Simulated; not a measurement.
## K2NiF4: which magnetic order is lowest: cost of one run

LDA with U = 6 eV on Ni d; plane-wave spin-polarised DFT, collinear, default PAW files, self-consistent single point. The cell holds 14 atoms.

The shells start from the occupation matrices of the lowest run so far, in the hope that the orders share one orbital state.

The cell is doubled to 14 atoms to hold this order.

The input, input.yaml:

```yaml
crystal:
  lattice:
    - [-2.003, 2.003, 6.538]
    - [4.006, -4.006, 13.076]
    - [2.003, 2.003, -6.538]
  atoms:
    - { symbol: K, position: [0.352, 0.176, 0.0] }
    - { symbol: K, position: [0.352, 0.676, 0.0] }
    - { symbol: K, position: [0.648, 0.324, 0.0] }
[... 5 atom lines left out ...]
    - { symbol: F, position: [0.849, 0.4245, 0.0] }
    - { symbol: F, position: [0.849, 0.9245, 0.0] }
    - { symbol: F, position: [0.0, 0.25, 0.5] }
    - { symbol: F, position: [0.0, 0.75, 0.5] }
    - { symbol: F, position: [0.5, 0.0, 0.5] }
    - { symbol: F, position: [0.5, 0.5, 0.5] }
magnetization:
  spin_polarized: true
kpoints:
  mp_grid: { grid: [10, 5, 10] }
hamiltonian:
  xc: lda
  hubbard:
    occupation_matrices:
      a2_more:
        matrix:
          - [0.9964, 0.0, 0.0, 0.0, 0.0]
          - [0.0, 0.998, 0.0, 0.0, 0.0]
          - [0.0, 0.0, 0.998, 0.0, 0.0]
          - [0.0, 0.0, 0.0, 0.9951, 0.0]
          - [0.0, 0.0, 0.0, 0.0, 0.998]
      a2_less:
        matrix:
          - [0.1455, 0.0, 0.0, 0.0, 0.0]
          - [0.0, 0.9979, 0.0, 0.0, 0.0]
          - [0.0, 0.0, 0.9979, 0.0, 0.0]
          - [0.0, 0.0, 0.0, 0.1276, 0.0]
          - [0.0, 0.0, 0.0, 0.0, 0.9979]
    sites:
      - { site: 4, l: d, u_eff: 6.0, starting_ns: [{ spin: up, occupation_matrix: a2_more }, { spin: down, occupation_matrix: a2_less }] }
      - { site: 5, l: d, u_eff: 6.0, starting_ns: [{ spin: up, occupation_matrix: a2_less }, { spin: down, occupation_matrix: a2_more }] }
    projectors: ortho-atomic
scf:
  occupations: { method: fermi_dirac, width: 0.1 }
  lower_state_search: "off"
checkpoint:
  write: ground.run
  compress: false
  write_wavefunctions: false
  write_every: 100000
```

Command:

```sh
$ dft run input.yaml --threads 4 --pin off --max-ram 8192MiB --backend cpu --events-out ev --progress --plain --runs-dir out
```

The cutoff in use is 420 eV. For reference, a run of the same kind (7 atoms, 102 k-points, 40 bands, 2,041 plane waves and two spins; 14 SCF cycles) took 18 s and 0.82 GiB on the same hardware.

Q: Estimate wall time and peak memory on 4 threads of Arm Neoverse V2, shared host.

A cutoff of 420 eV is a sphere of radius 10.5 Å⁻¹, so a cell of 210 Å³ holds about V·G³/6π² = 4,101 plane waves. Symmetry cuts the 10×5×10 mesh from 500 to 141 points. The run has 141 k-points, 80 bands, 4,087 plane waves and two spins. Taking the work of a cycle as k-points × spins × bands × plane waves, that is 5.5 times the reference, or 1.7 min at the reference's 14 cycles. The run needed as many. One copy of the wavefunctions takes 1.4 GiB at 16 bytes a coefficient, against 0.25 GiB in the reference; grids, projectors and work arrays come on top. Measured: about 51 s, with a peak of 3 GiB. The run was quicker than this simple count says.

[Logs and program files are shortened in this print: banners, set-up blocks, solver, clock and traceback lines can be left out without a mark of their own.]

[Logs are printed without paths, hosts, clocks, repeated set-up lines and the standing remarks that a program may print on its own settings, such as how far it seeks lower states.]

[Hosts, paths, dates, database ids (printed as entryN), source tags and the programs' standing remarks are cut or masked in the printed files.]

[Where a cell is said to come from a database of computed structures, the database is the Materials Project.]
